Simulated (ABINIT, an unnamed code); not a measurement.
# GeSe (Pnma): one start, several treatments of the self-energy, part 2 of 2

How much does the gap of GeSe (Pnma) depend on the approximation to the self-energy?

ABINIT 10.8.3; PBE and many-body steps on it, plane waves. Known limits of the many-body steps: not at the basis limit; no spin-orbit coupling; coarse k mesh.

So far. Step 4 (G0W0, Godby-Needs plasmon pole): The gap on the mesh goes from 0.74 eV to 1.08 eV, a correction of +0.34 eV. Step 5 (G0W0, Engel-Farid plasmon pole): Against G0W0 in ABINIT (1×4×4 mesh, 138 bands, screening to 98 eV, Godby-Needs plasmon pole), the gap moves by +0.004 eV.

The database entry behind the starting cell differs from later determinations by our own check (about 0.3 % short), so it need not match the best structure at ambient conditions.

### Step 6. G0W0, von der Linden-Horsch plasmon pole

Level of this step: G0W0 on PBE, plane waves, norm-conserving pseudopotentials (ABINIT).

Contents of run.abi:

```
acell 3*1.0 Angstrom
rprim 
  10.790000000000 0.000000000000 0.000000000000
  0.000000000000 3.820000000000 0.000000000000
  0.000000000000 0.000000000000 4.380000000000
ntypat 2
znucl 32 34
natom 8
typat 1 1 1 1 2 2 2 2
xred 
  0.121000000000 0.750000000000 0.894000000000
  0.621000000000 0.750000000000 0.606000000000
  0.379000000000 0.250000000000 0.394000000000
  0.879000000000 0.250000000000 0.106000000000
  0.852000000000 0.750000000000 0.497000000000
  0.352000000000 0.750000000000 0.003000000000
  0.648000000000 0.250000000000 0.997000000000
  0.148000000000 0.250000000000 0.503000000000
pp_dirpath "pseudos"
pseudos "Ge.upf, Se.upf"
ecut 56
ngkpt 1 4 4
nshiftk 1
shiftk 0 0 0
kptopt 1
chksymbreak 0
istwfk *1
occopt 1
irdwfk 1
optdriver 4
nband 138
gwcalctyp 0
ecutsigx 56
symsigma 1
nkptgw 1
kptgw 
  0.0000000000 0.0000000000 0.0000000000
bdgw 
  91 94
ecuteps 3.6
irdscr 1
ppmodel 3
indata_prefix "in"
outdata_prefix "out"
tmpdata_prefix "tmp"
```

Command:

```console
$ OMP_NUM_THREADS=1 mpirun -n 4 abinit run.abi > log
```

Numbers of over 12 decimals in the logs are rounded to 6 here.

The program printed:

```text
.Version 10.8.3 of ABINIT. v10.8.2 released Aug 2026.

 Symmetries : space group Pn m a (# 62); Bravais oP (primitive ortho.)
[... echo of the input left out ...]
== DATASET  1 ==================================================================
-   mpi_nproc: 4, omp_nthreads: 1 (-1 if OMP is not activated)

--- !DatasetInfo
iteration_state: {dtset: 1, }
dimensions: {natom: 8, nkpt: 9, mband: 138, nsppol: 1, nspinor: 1, nspden: 1, mpw: 24448, }
cutoff_energies: {ecut:  56.0, pawecutdg:  -1.0, }
[...]
92   6.069 -14.202 -15.764   2.197   0.892  -0.121 -13.635   0.567   6.636
       93   6.807 -11.481  -7.562  -2.954   0.898  -0.114 -10.614   0.867   7.673
       94   8.824 -11.341  -7.325  -2.894   0.901  -0.109 -10.329   1.012   9.836

== END DATASET(S) ==============================================================
================================================================================

 -outvars: echo values of variables after computation  --------
           etotal      0.0000000000E+00
            nband         138
             nkpt           9
          spgroup          62
 [... the other variables as echoed above ...]

 Calculation completed.
```

This step gave:

```
G0W0 gap on the points computed              : 1.037 eV
starting gap on the mesh                     : 0.7380 eV
k of the valence top                         : 0, 0, 0
k of the conduction bottom                   : 0, 0, 0
least direct G0W0 gap on the computed points : 1.037 eV
```

Against G0W0 in ABINIT (1×4×4 mesh, 138 bands, screening to 98 eV, Godby-Needs plasmon pole), the gap moves by −0.041 eV.

### Step 7. One-shot Hartree-Fock

This step: one-shot Hartree-Fock on PBE, plane waves, norm-conserving pseudopotentials.

run.abi: that of step 6 with these lines changed.

```diff
@@ -30,4 +30,4 @@
 optdriver 4
-nband 138
-gwcalctyp 0
+nband 96
+gwcalctyp 5
 ecutsigx 56
@@ -39,5 +39,4 @@
   91 94
-ecuteps 3.6
-irdscr 1
-ppmodel 3
+ixc_sigma 40
+fftgw 31
 indata_prefix "in"
```

The program printed:

```text
.Version 10.8.3 of ABINIT. v10.8.2 released Aug 2026.

 Symmetries : space group Pn m a (# 62); Bravais oP (primitive ortho.)
[... echo of the input left out ...]
== DATASET  1 ==================================================================
-   mpi_nproc: 4, omp_nthreads: 1 (-1 if OMP is not activated)

--- !DatasetInfo
iteration_state: {dtset: 1, }
dimensions: {natom: 8, nkpt: 9, mband: 96, nsppol: 1, nspinor: 1, nspden: 1, mpw: 24448, }
cutoff_energies: {ecut:  56.0, pawecutdg:  -1.0, }
[...]
92   6.069 -14.202 -15.764   0.000   1.000   0.000 -15.764  -1.561   4.507
       93   6.807 -11.481  -7.562   0.000   1.000   0.000  -7.562   3.919  10.725
       94   8.824 -11.341  -7.325   0.000   1.000   0.000  -7.325   4.016  12.841

== END DATASET(S) ==============================================================
================================================================================

 -outvars: echo values of variables after computation  --------
           etotal      0.0000000000E+00
            nband          96
             nkpt           9
          spgroup          62
 [... the other variables as echoed above ...]

 Calculation completed.
```

This step gave:

| Quantity | Value |
| --- | --- |
| quasiparticle gap on the points computed | 6.218 eV |
| starting gap on the mesh | 0.7380 eV |
| k of the valence top | 0, 0, 0 |
| k of the conduction bottom | 0, 0, 0 |
| least direct quasiparticle gap on the computed points | 6.218 eV |

Against G0W0 in ABINIT (1×4×4 mesh, 138 bands, screening to 98 eV, Godby-Needs plasmon pole), the gap moves by +5.140 eV.

### Step 8. The runs together

| run | mesh | bands | screening cutoff (eV) | DFT gap (eV) | gap on the mesh (eV) | direct (eV) | ε∞ used |
| --- | --- | --- | --- | --- | --- | --- | --- |
| G0W0, Godby-Needs plasmon pole | 1×4×4 | 138 | 98 | 0.738 | 1.078 | 1.078 | 13.97 |
| G0W0, Engel-Farid plasmon pole | 1×4×4 | 138 | 98 | 0.738 | 1.082 | 1.082 | 13.97 |
| G0W0, von der Linden-Horsch plasmon pole | 1×4×4 | 138 | 98 | 0.738 | 1.037 | 1.037 | 13.97 |
| one-shot Hartree-Fock | 1×4×4 | - | - | 0.738 | 6.218 | 6.218 | - |

### Step 9. Outcome

| Item | Value |
| --- | --- |
| G0W0, Godby-Needs plasmon pole | 1.078 eV |
| G0W0, Engel-Farid plasmon pole | 1.082 eV |
| G0W0, von der Linden-Horsch plasmon pole | 1.037 eV |
| one-shot Hartree-Fock | 6.218 eV |
| known limits | not at the basis limit; no spin-orbit coupling; coarse k mesh |

**Reading.** G0W0, Engel-Farid plasmon pole: +0.004 eV against G0W0, Godby-Needs plasmon pole. G0W0, von der Linden-Horsch plasmon pole: −0.041 eV against G0W0, Godby-Needs plasmon pole. One-shot Hartree-Fock: +5.140 eV against G0W0, Godby-Needs plasmon pole. Bare exchange alone opens the gap to 6.22 eV; against G0W0, correlation takes back 5.14 eV. Bands and cutoff are finite, so the gap is not at the basis limit. The miss can reach some tenths of an eV and take either sign; the mesh is an error of its own. In the G0W0 runs levels were corrected at 1 k point alone, so a gap called «on the mesh» is the least over those, and an edge elsewhere would be missed. A denser mesh or path gives a starting gap of 0.64 eV: the GW mesh misses a band edge, so its gaps are not the fundamental one. The 1×4×4 mesh is coarse for this cell, which bears on the long-range parts of exchange and screening. The many-body steps are scalar-relativistic: spin-orbit coupling is not in them.

[Paths, hosts, dates, memory and timing lines, banners, echoed tables and standing remarks are left out of the program output.]

[Logs are printed without paths, hosts, clocks, repeated set-up lines and the standing remarks that a program may print on its own settings, such as how far it seeks lower states.]

[Runs of the session that timed out or met a known fault of the program may be left out.]

[Hosts, paths, dates, database ids (printed as entryN), source tags and the programs' standing remarks are cut or masked in the printed files.]

[G0W0 gaps are taken among the corrected bands and points alone; a level outside them can change the order at an edge.]

[Where the unnamed code stands beside ABINIT at settings called matched, ABINIT's density can come from a denser mesh and the files from another edition; pairs whose starting gaps differed by over 0.03 eV were left out, so agreement reads better than it is.]
